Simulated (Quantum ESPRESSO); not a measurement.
# Collinear magnetic orders of Mn2Ga2S5 with Quantum ESPRESSO, part 2 of 3

Does Mn2Ga2S5 prefer parallel or opposed moments?

Quantum ESPRESSO 7.5; PBE with U = 4 eV on Mn d (ortho-atomic projectors); plane waves with GBRV 1.5 PBE potentials, no spin-orbit coupling.

So far, absolute magnetization (μB): step 2 (run 1 (ferro ++)) 10.0.

## (3) Start 2: antiferro +−

Input file pw.in:

```
&CONTROL
  calculation = 'scf'
  prefix = 'pwscf'
  outdir = './tmp'
  pseudo_dir = './pseudo'
  disk_io = 'nowf'
  tprnfor = .true.
  tstress = .true.
/
&SYSTEM
  ibrav = 0
  celldm(1) = 8
  nat = 9
  ntyp = 4
  ecutwfc = 40
  ecutrho = 280
  nbnd = 63
  occupations = 'smearing'
  smearing = 'fd'
  degauss = 0.00146997
  nspin = 2
  starting_magnetization(1) = 0.3
  starting_magnetization(2) = -0.3
  starting_magnetization(3) = 0
  starting_magnetization(4) = 0
/
&ELECTRONS
  conv_thr = 1.8d-08
  electron_maxstep = 150
  mixing_beta = 0.3
/
ATOMIC_SPECIES
Mn1    54.9380 mn_pbe_v1.5.uspp.F.UPF
Mn2    54.9380 mn_pbe_v1.5.uspp.F.UPF
Ga     69.7230 ga_pbe_v1.4.uspp.F.UPF
S      32.0600 s_pbe_v1.4.uspp.F.UPF
CELL_PARAMETERS alat
   0.8806016239197    0.0000000000000    0.0000000000000
  -0.4403008119717    0.7626233769333    0.0000000000000
   0.0000000000000    0.0000000000000    3.6220040480000
ATOMIC_POSITIONS crystal
Mn1     0.3333333300    0.6666666700    0.4018990000
Mn2     0.6666666700    0.3333333300    0.5981010000
Ga      0.3333333300    0.6666666700    0.8286040000
Ga      0.6666666700    0.3333333300    0.1713960000
S       0.0000000000    0.0000000000    0.5000000000
S       0.3333333300    0.6666666700    0.6831100000
S       0.6666666700    0.3333333300    0.3168900000
S       0.3333333300    0.6666666700    0.1058920000
S       0.6666666700    0.3333333300    0.8941080000
K_POINTS automatic
8 8 2 0 0 0
HUBBARD {ortho-atomic}
U Mn1-3d 4.0000
U Mn2-3d 4.0000
```

On the command line:

```bash
$ OMP_NUM_THREADS=1 mpirun -n 4 pw.x -nk 4 -in pw.in > pw.out
```

The log of the run:

```text
[banner, memory and clock lines left out]
Program PWSCF v.7.5 starts

     Message from routine setup:
     using ibrav=0 with symmetry is DISCOURAGED, use correct ibrav instead

     bravais-lattice index     =            0
     lattice parameter (alat)  =       8.0000  a.u.
     unit-cell volume          =    1245.3989 (a.u.)^3
     number of atoms/cell      =            9
     number of atomic types    =            4
     number of electrons       =        98.00
     number of Kohn-Sham states=           63
     kinetic-energy cutoff     =      40.0000  Ry
     charge density cutoff     =     280.0000  Ry
     scf convergence threshold =      1.8E-08
     mixing beta               =       0.3000
     number of iterations used =            8  plain     mixing
     Exchange-correlation=  SLA  PW   PBX  PBC
                           (   1   4   3   4   0   0   0)
     Hubbard projectors: ortho-atomic
     Hubbard parameters of DFT+U (Dudarev formulation) in eV:
     U(Mn1-3d) =  4.0000
     U(Mn2-3d) =  4.0000

     Internal variables: lda_plus_u =T, lda_plus_u_kind = 0

     Internal variables: orbital_resolved =F, hub_pot_fix =F, apply_U = F

     celldm(1)=   8.000000  celldm(2)=   0.000000  celldm(3)=   0.000000
     celldm(4)=   0.000000  celldm(5)=   0.000000  celldm(6)=   0.000000

     crystal axes: (cart. coord. in units of alat)
               a(1) = (   0.880602   0.000000   0.000000 )
               a(2) = (  -0.440301   0.762623   0.000000 )
               a(3) = (   0.000000   0.000000   3.622004 )

     reciprocal axes: (cart. coord. in units 2 pi/alat)
               b(1) = (  1.135587  0.655632 -0.000000 )
               b(2) = (  0.000000  1.311263  0.000000 )
               b(3) = (  0.000000 -0.000000  0.276090 )

     PseudoPot. # 1 for Mn read from file:
     mn_pbe_v1.5.uspp.F.UPF
     Pseudo is Ultrasoft + core correction, Zval = 15.0

     PseudoPot. # 2 for Mn read from file:
     mn_pbe_v1.5.uspp.F.UPF
     Pseudo is Ultrasoft + core correction, Zval = 15.0

     PseudoPot. # 3 for Ga read from file:
     ga_pbe_v1.4.uspp.F.UPF
     Pseudo is Ultrasoft + core correction, Zval = 19.0

     PseudoPot. # 4 for S  read from file:
     s_pbe_v1.4.uspp.F.UPF
     Pseudo is Ultrasoft + core correction, Zval =  6.0

     atomic species   valence    mass     pseudopotential
     Mn1              15.00    54.93800     Mn( 1.00)
     Mn2              15.00    54.93800     Mn( 1.00)
     Ga               19.00    69.72300     Ga( 1.00)
     S                 6.00    32.06000     S ( 1.00)

     Starting magnetic structure
     atomic species   magnetization
     Mn1             0.300
     Mn2            -0.300
     Ga              0.000
     S               0.000

      6 Sym. Ops. (no inversion) found

   Cartesian axes

     site n.     atom                  positions (alat units)
         1        Mn1    tau(   1) = (  -0.0000000   0.5084156   1.4556798  )
         2        Mn2    tau(   2) = (   0.4403008   0.2542078   2.1663242  )
         3        Ga     tau(   3) = (  -0.0000000   0.5084156   3.0012070  )
         4        Ga     tau(   4) = (   0.4403008   0.2542078   0.6207970  )
         5        S      tau(   5) = (   0.0000000   0.0000000   1.8110020  )
         6        S      tau(   6) = (  -0.0000000   0.5084156   2.4742272  )
         7        S      tau(   7) = (   0.4403008   0.2542078   1.1477769  )
         8        S      tau(   8) = (  -0.0000000   0.5084156   0.3835413  )
         9        S      tau(   9) = (   0.4403008   0.2542078   3.2384628  )

     number of k points=    20  Fermi-Dirac smearing, width (Ry)=  0.0015
                       cart. coord. in units 2pi/alat
        k(    1) = (   0.0000000   0.0000000   0.0000000), wk =   0.0078125
        k(    2) = (   0.0000000   0.0000000  -0.1380451), wk =   0.0078125
        k(    3) = (   0.0000000   0.1639079   0.0000000), wk =   0.0468750
        k(    4) = (   0.0000000   0.1639079  -0.1380451), wk =   0.0468750
        k(    5) = (   0.0000000   0.3278158   0.0000000), wk =   0.0468750
        [... 15 further k-points ...]

     Dense  grid:    98717 G-vectors     FFT dimensions: (  40,  40, 160)

     Smooth grid:    42543 G-vectors     FFT dimensions: (  30,  30, 120)

     Check: negative core charge=   -0.000018
     Generating pointlists ...
     new r_m :   0.2452 (alat units)  1.9615 (a.u.) for type    1
     new r_m :   0.2452 (alat units)  1.9615 (a.u.) for type    2
     new r_m :   0.2174 (alat units)  1.7390 (a.u.) for type    3
     new r_m :   0.2174 (alat units)  1.7390 (a.u.) for type    4

     Initial potential from superposition of free atoms

     starting charge      94.9996, renormalised to      98.0000

     STARTING HUBBARD OCCUPATIONS:

     =================== HUBBARD OCCUPATIONS ===================
     ------------------------ ATOM    1 ------------------------
     Tr[ns(  1)] (up, down, total) =   5.00000  0.00000  5.00000
     Atomic magnetic moment for atom   1 =   5.00000
     [... lines left out ...]
     ------------------------ ATOM    2 ------------------------
     Tr[ns(  2)] (up, down, total) =   0.00000  5.00000  5.00000
     Atomic magnetic moment for atom   2 =  -5.00000
     [... lines left out ...]
     Number of occupied Hubbard levels =   10.0000

     Atomic wfc used for Hubbard projectors are orthogonalized

     Starting wfcs are   70 randomized atomic wfcs

     Self-consistent Calculation

     iteration #  1     ecut=    40.00 Ry     beta= 0.30
     Davidson diagonalization with overlap
     ethr =  1.00E-02,  avg # of iterations =  6.8

     =================== HUBBARD OCCUPATIONS ===================
     ------------------------ ATOM    1 ------------------------
     Tr[ns(  1)] (up, down, total) =   1.92797  0.12020  2.04817
     Atomic magnetic moment for atom   1 =   1.80777
     [... lines left out ...]
     ------------------------ ATOM    2 ------------------------
     Tr[ns(  2)] (up, down, total) =   0.12011  1.92875  2.04886
     Atomic magnetic moment for atom   2 =  -1.80864
     [... lines left out ...]
     Number of occupied Hubbard levels =    4.0970

     total energy              =   -1344.20285341 Ry
     estimated scf accuracy    <      67.37283371 Ry

     total magnetization       =    -0.00 Bohr mag/cell
     absolute magnetization    =     4.23 Bohr mag/cell

     iteration #  2     ecut=    40.00 Ry     beta= 0.30
     Davidson diagonalization with overlap
     ethr =  1.00E-02,  avg # of iterations =  9.2

     total energy              =   -1321.05896867 Ry
     estimated scf accuracy    <    1808.01567757 Ry

     total magnetization       =     0.02 Bohr mag/cell
     absolute magnetization    =     1.05 Bohr mag/cell

     [... further iterations left out ...]

     iteration # 17     ecut=    40.00 Ry     beta= 0.30
     Davidson diagonalization with overlap
     ethr =  1.01E-10,  avg # of iterations =  3.8

     total energy              =   -1373.88510371 Ry
     estimated scf accuracy    <       0.00000002 Ry

     total magnetization       =     0.00 Bohr mag/cell
     absolute magnetization    =     9.73 Bohr mag/cell

     iteration # 18     ecut=    40.00 Ry     beta= 0.30
     Davidson diagonalization with overlap
     ethr =  2.44E-11,  avg # of iterations =  2.9

     Magnetic moment per site  (integrated on atomic sphere of radius R)
     atom   1 (R=0.245)  charge= 13.0348  magn=  4.3757
     atom   2 (R=0.245)  charge= 13.0348  magn= -4.3757
     atom   3 (R=0.217)  charge= 16.5620  magn= -0.0095
     atom   4 (R=0.217)  charge= 16.5620  magn=  0.0095
     atom   5 (R=0.217)  charge=  3.6384  magn=  0.0000
     atom   6 (R=0.217)  charge=  3.6521  magn= -0.0353
     atom   7 (R=0.217)  charge=  3.6521  magn=  0.0353
     atom   8 (R=0.217)  charge=  3.5840  magn=  0.0127
     atom   9 (R=0.217)  charge=  3.5840  magn= -0.0127

     End of self-consistent calculation

     =================== HUBBARD OCCUPATIONS ===================
     ------------------------ ATOM    1 ------------------------
     Tr[ns(  1)] (up, down, total) =   4.96002  0.30727  5.26729
     Atomic magnetic moment for atom   1 =   4.65275
     [... lines left out ...]
     ------------------------ ATOM    2 ------------------------
     Tr[ns(  2)] (up, down, total) =   0.30727  4.96002  5.26729
     Atomic magnetic moment for atom   2 =  -4.65275
     [... lines left out ...]
     Number of occupied Hubbard levels =   10.5346

     [... lines left out ...]
     the Fermi energy is     7.8122 ev

!    total energy              =   -1373.88510372 Ry
     estimated scf accuracy    <          2.6E-09 Ry
     smearing contrib. (-TS)   =      -0.00000001 Ry
     internal energy E=F+TS    =   -1373.88510371 Ry

     The total energy is F=E-TS. E is the sum of the following terms:
     one-electron contribution =   -1194.19203775 Ry
     hartree contribution      =     629.06956697 Ry
     xc contribution           =    -192.96197637 Ry
     ewald contribution        =    -615.89351642 Ry
     Hubbard energy            =       0.09285985 Ry

     total magnetization       =    -0.00 Bohr mag/cell
     absolute magnetization    =     9.73 Bohr mag/cell

     convergence has been achieved in  18 iterations

     Forces acting on atoms (cartesian axes, Ry/au):

     atom    1 type  1   force =     0.00000000    0.00000000    0.00641951
     atom    2 type  2   force =     0.00000000   -0.00000000   -0.00642820
     atom    3 type  3   force =     0.00000000    0.00000000   -0.01013391
     atom    4 type  3   force =     0.00000000    0.00000000    0.01014968
     atom    5 type  4   force =     0.00000000    0.00000000   -0.00000036
     atom    6 type  4   force =     0.00000000    0.00000000    0.02342501
     atom    7 type  4   force =     0.00000000   -0.00000000   -0.02342819
     atom    8 type  4   force =     0.00000000    0.00000000    0.00073929
     atom    9 type  4   force =     0.00000000    0.00000000   -0.00074284

     Total force =     0.037242     Total SCF correction =     0.000171

     Computing stress (Cartesian axis) and pressure

          total   stress  (Ry/bohr**3)                   (kbar)     P=       15.21
   0.00012093   0.00000000   0.00000000           17.79        0.00        0.00
   0.00000000   0.00012093   0.00000000            0.00       17.79        0.00
   0.00000000   0.00000000   0.00006834            0.00        0.00       10.05
```

Elapsed: 6 min, on 4 MPI ranks of Arm Neoverse N1, shared host; peak memory 1.1 GiB.

Spin moment in the atom's sphere by atom:

```tsv
atom	spin moment in the atom's sphere (μB)
Mn1	4.38
Mn2	-4.38
Ga3	-0.01
Ga4	0.01
S5	0.00
S6	-0.04
S7	0.04
S8	0.01
S9	-0.01
```

This step gave:

```yaml
smearing_term_ts: 1.07e-7 eV
pressure: 1.521 GPa
magnetization: 0 μB
absolute_magnetization: 9.729 μB
final_state: antiferromagnetic
```

Spin density in the ac plane at fractional y = 0.333, with atoms of Mn and Ga and S within 0.2 Å of it.

Ten even steps from '_' (-6.3 e/Å³) to '@' (0.1 e/Å³), each cell a mean:
```
@@@@@@@@@@@@@@@@@@@@@@@@@@@@
@@@@@@@@@@@@@@@@@@@@@@@@@@@@
@@@@@@@@@@@@@@@@@@@@@@@@@@@@
@@@@@@@@@@@@@@@@@@@@@@@@@@@@
@@@@@@@@@@@@@@@@@@@@@@@@@@@@
@@@@@@@@@@@@@@@@@@@@@@@@@@@@
@@@@@@@@@@@@@@@@@@@@@@@@@@@@
@@@@@@@@@@@@@@@@@@@@@@@@@@@@
@@@@@@@@@@@@@@@@%%##%%%%@@@@
@@@@@@@@@@@@@@##--__..**@@@@
@@@@@@@@@@@@@@@@%%####%%@@@@
@@@@@@@@@@@@@@@@@@@@@@@@@@@@
@@@@@@@@@@@@@@@@@@@@@@@@@@@@
@@@@@@@@@@@@@@@@@@@@@@@@@@@@
@@@@@@@@@@@@@@@@@@@@@@@@@@@@
@@@@@@@@@@@@@@@@@@@@@@@@@@@@
@@@@@@@@@@@@@@@@@@@@@@@@@@@@
@@@@@@@@@@@@@@@@@@@@@@@@@@@@
@@@@@@@@@@@@@@@@@@@@@@@@@@@@
@@@@@@@@@@@@@@@@@@@@@@@@@@@@
@@@@@@@@@@@@@@@@@@@@@@@@@@@@
@@@@@@@@@@@@@@@@@@@@@@@@@@@@
@@@@@@@@@@@@@@@@@@@@@@@@@@@@
@@@@@@@@@@@@@@@@@@@@@@@@@@@@
```
Columns run along a (3.7 Å), rows up along c (15.3 Å). Atoms in or near the plane, at fractional coordinates: Mn at (0.67, 0.60), Ga at (0.67, 0.17), S at (0.67, 0.32), S at (0.67, 0.89).

Valence density in the ac plane at fractional y = 0.333, with atoms of Mn and Ga and S within 0.2 Å of it. It is the smooth field of the valence electrons, not physical close to the nuclei.

Values in e/Å³, 24 rows by 14 columns, each cell a mean:
```
 0  0  0  0  0  0  0  0  0  0  0  0  0  0
 0  0  0  0  0  0  0  1  1  1  1  1  1  0
 0  0  0  0  0  0  1  1  1  1  1  1  1  1
 0  0  0  0  0  0  0  1  1  1  1  1  1  0
 0  0  0  0  0  0  0  0  0  0  0  0  0  0
 0  0  0  0  0  0  0  0  0  0  0  0  0  0
 0  0  0  0  0  0  0  0  0  0  0  0  0  0
 0  0  0  0  0  0  0  0  0  0  0  0  0  0
 0  0  0  0  0  0  0  1  3  5  4  1  0  0
 0  0  0  0  0  0  1  5 14 16 16  8  1  0
 0  0  0  0  0  0  0  1  3  5  4  2  0  0
 0  0  0  0  0  0  0  0  0  0  0  0  0  0
 0  0  0  0  0  0  0  0  0  0  0  0  0  0
 0  0  0  0  0  0  0  0  0  0  0  0  0  0
 0  0  0  0  0  0  0  0  0  0  0  0  0  0
 0  0  0  0  0  0  1  1  1  1  1  1  1  0
 0  0  0  0  0  0  1  1  1  1  1  1  1  0
 0  0  0  0  0  0  0  1  1  1  1  1  0  0
 0  0  0  0  0  0  0  1  1  2  2  1  0  0
 0  0  0  0  0  0  1  4 20 47 32  7  1  0
 0  0  0  0  0  0  0  2  7 15 10  3  1  0
 0  0  0  0  0  0  0  0  0  0  0  0  0  0
 0  0  0  0  0  0  0  0  0  0  0  0  0  0
 0  0  0  0  0  0  0  0  0  0  0  0  0  0
```
Columns run along a (3.7 Å), rows up along c (15.3 Å). Atoms in or near the plane, at fractional coordinates: Mn at (0.67, 0.60), Ga at (0.67, 0.17), S at (0.67, 0.32), S at (0.67, 0.89).

## (4) Run 3 (antiferro q=(0,1/2,0) +−−+)

This order needs a doubled cell of 18 atoms. The wavevector q is in fractions of the reciprocal vectors of the crystal's primitive cell, as the cells of these inputs are built from it; moments change sign between cells as cos(2π q·R).

Input file pw.in:

```
&CONTROL
  calculation = 'scf'
  prefix = 'pwscf'
  outdir = './tmp'
  pseudo_dir = './pseudo'
  disk_io = 'nowf'
  tprnfor = .true.
  tstress = .true.
/
&SYSTEM
  ibrav = 0
  celldm(1) = 8
  nat = 18
  ntyp = 4
  ecutwfc = 40
  ecutrho = 280
  nbnd = 121
  occupations = 'smearing'
  smearing = 'fd'
  degauss = 0.00146997
  nspin = 2
  starting_magnetization(1) = 0.3
  starting_magnetization(2) = -0.3
  starting_magnetization(3) = 0
  starting_magnetization(4) = 0
/
&ELECTRONS
  conv_thr = 3.6d-08
  electron_maxstep = 150
  mixing_beta = 0.3
/
ATOMIC_SPECIES
Mn1    54.9380 mn_pbe_v1.5.uspp.F.UPF
Mn2    54.9380 mn_pbe_v1.5.uspp.F.UPF
Ga     69.7230 ga_pbe_v1.4.uspp.F.UPF
S      32.0600 s_pbe_v1.4.uspp.F.UPF
CELL_PARAMETERS alat
   0.8806016239197    0.0000000000000    0.0000000000000
  -0.8806016239434    1.5252467538666    0.0000000000000
   0.0000000000000    0.0000000000000    3.6220040480000
ATOMIC_POSITIONS crystal
Mn1     0.3333333300    0.3333333350    0.4018990000
Mn2     0.3333333300    0.8333333350    0.4018990000
Mn2     0.6666666700    0.1666666650    0.5981010000
Mn1     0.6666666700    0.6666666650    0.5981010000
Ga      0.3333333300    0.3333333350    0.8286040000
Ga      0.3333333300    0.8333333350    0.8286040000
Ga      0.6666666700    0.1666666650    0.1713960000
Ga      0.6666666700    0.6666666650    0.1713960000
S       0.0000000000    0.0000000000    0.5000000000
S       0.0000000000    0.5000000000    0.5000000000
S       0.3333333300    0.3333333350    0.6831100000
S       0.3333333300    0.8333333350    0.6831100000
S       0.6666666700    0.1666666650    0.3168900000
S       0.6666666700    0.6666666650    0.3168900000
S       0.3333333300    0.3333333350    0.1058920000
S       0.3333333300    0.8333333350    0.1058920000
S       0.6666666700    0.1666666650    0.8941080000
S       0.6666666700    0.6666666650    0.8941080000
K_POINTS automatic
8 4 2 0 0 0
HUBBARD {ortho-atomic}
U Mn1-3d 4.0000
U Mn2-3d 4.0000
```

The log of the run:

```text
     [... lines left out ...]
Program PWSCF v.7.5 starts
     [... lines left out ...]
     number of atoms/cell      =           18
     [... lines left out ...]
     number of electrons       =       196.00
     number of Kohn-Sham states=          121
     kinetic-energy cutoff     =      40.0000  Ry
     charge density cutoff     =     280.0000  Ry
     scf convergence threshold =      3.6E-08
     [... lines left out ...]
      4 Sym. Ops., with inversion, found
     [... lines left out ...]
     number of k points=    26  Fermi-Dirac smearing, width (Ry)=  0.0015
     [... lines left out ...]
     iteration # 18     ecut=    40.00 Ry     beta= 0.30
     [... lines left out ...]
     Magnetic moment per site  (integrated on atomic sphere of radius R)
     atom   1 (R=0.245)  charge= 13.0297  magn=  4.3956
     atom   2 (R=0.245)  charge= 13.0298  magn= -4.3956
     atom   3 (R=0.245)  charge= 13.0298  magn= -4.3956
     atom   4 (R=0.245)  charge= 13.0297  magn=  4.3956
     atom   5 (R=0.217)  charge= 16.5626  magn= -0.0040
     atom   6 (R=0.217)  charge= 16.5627  magn=  0.0040
     atom   7 (R=0.217)  charge= 16.5627  magn=  0.0040
     atom   8 (R=0.217)  charge= 16.5626  magn= -0.0040
     atom   9 (R=0.217)  charge=  3.6407  magn= -0.0240
     atom  10 (R=0.217)  charge=  3.6411  magn=  0.0240
     atom  11 (R=0.217)  charge=  3.6525  magn= -0.0131
     atom  12 (R=0.217)  charge=  3.6524  magn=  0.0131
     atom  13 (R=0.217)  charge=  3.6524  magn=  0.0131
     atom  14 (R=0.217)  charge=  3.6525  magn= -0.0131
     atom  15 (R=0.217)  charge=  3.5842  magn= -0.0051
     atom  16 (R=0.217)  charge=  3.5842  magn=  0.0051
     atom  17 (R=0.217)  charge=  3.5842  magn=  0.0051
     atom  18 (R=0.217)  charge=  3.5842  magn= -0.0051
     [... lines left out ...]
     Tr[ns(  1)] (up, down, total) =   4.96003  0.29423  5.25426
     [... lines left out ...]
     Tr[ns(  2)] (up, down, total) =   0.29424  4.96002  5.25426
     [... lines left out ...]
     Tr[ns(  3)] (up, down, total) =   0.29424  4.96002  5.25426
     [... lines left out ...]
     Tr[ns(  4)] (up, down, total) =   4.96003  0.29423  5.25426
     [... lines left out ...]
     the Fermi energy is     7.9496 ev
!    total energy              =   -2747.76590819 Ry
     estimated scf accuracy    <          7.3E-09 Ry
     smearing contrib. (-TS)   =      -0.00000445 Ry
     [... lines left out ...]
     total magnetization       =     0.00 Bohr mag/cell
     absolute magnetization    =    19.45 Bohr mag/cell
     convergence has been achieved in  18 iterations
     [... lines left out ...]
     Total force =     0.051182     Total SCF correction =     0.000564
     [... lines left out ...]
          total   stress  (Ry/bohr**3)                   (kbar)     P=       16.98
     [... lines left out ...]
```

It took 46 min on 4 MPI ranks; peak memory 3 GiB.

Spin moment in the atom's sphere by atom:

```tsv
atom	spin moment in the atom's sphere (μB)
Mn1	4.40
Mn2	-4.40
Mn3	-4.40
Mn4	4.40
Ga5	0.00
Ga6	0.00
Ga7	0.00
Ga8	0.00
S9	-0.02
S10	0.02
S11	-0.01
S12	0.01
S13	0.01
S14	-0.01
S15	-0.01
S16	0.01
S17	0.01
S18	-0.01
```

Numbers from this step:

```yaml
smearing_term_ts: 6.05e-5 eV
pressure: 1.698 GPa
magnetization: 0 μB
absolute_magnetization: 19.45 μB
final_state: antiferromagnetic
```

(Part 2 of 3 ends here.)

[Logs and program files are shortened in this print: banners, set-up blocks, solver, clock and traceback lines can be left out without a mark of their own.]

[Logs are printed without paths, hosts, clocks, repeated set-up lines and the standing remarks that a program may print on its own settings, such as how far it seeks lower states.]

[Hosts, paths, dates, database ids (printed as entryN), source tags and the programs' standing remarks are cut or masked in the printed files.]

[Where a cell is said to come from a database of computed structures, the database is the Materials Project.]
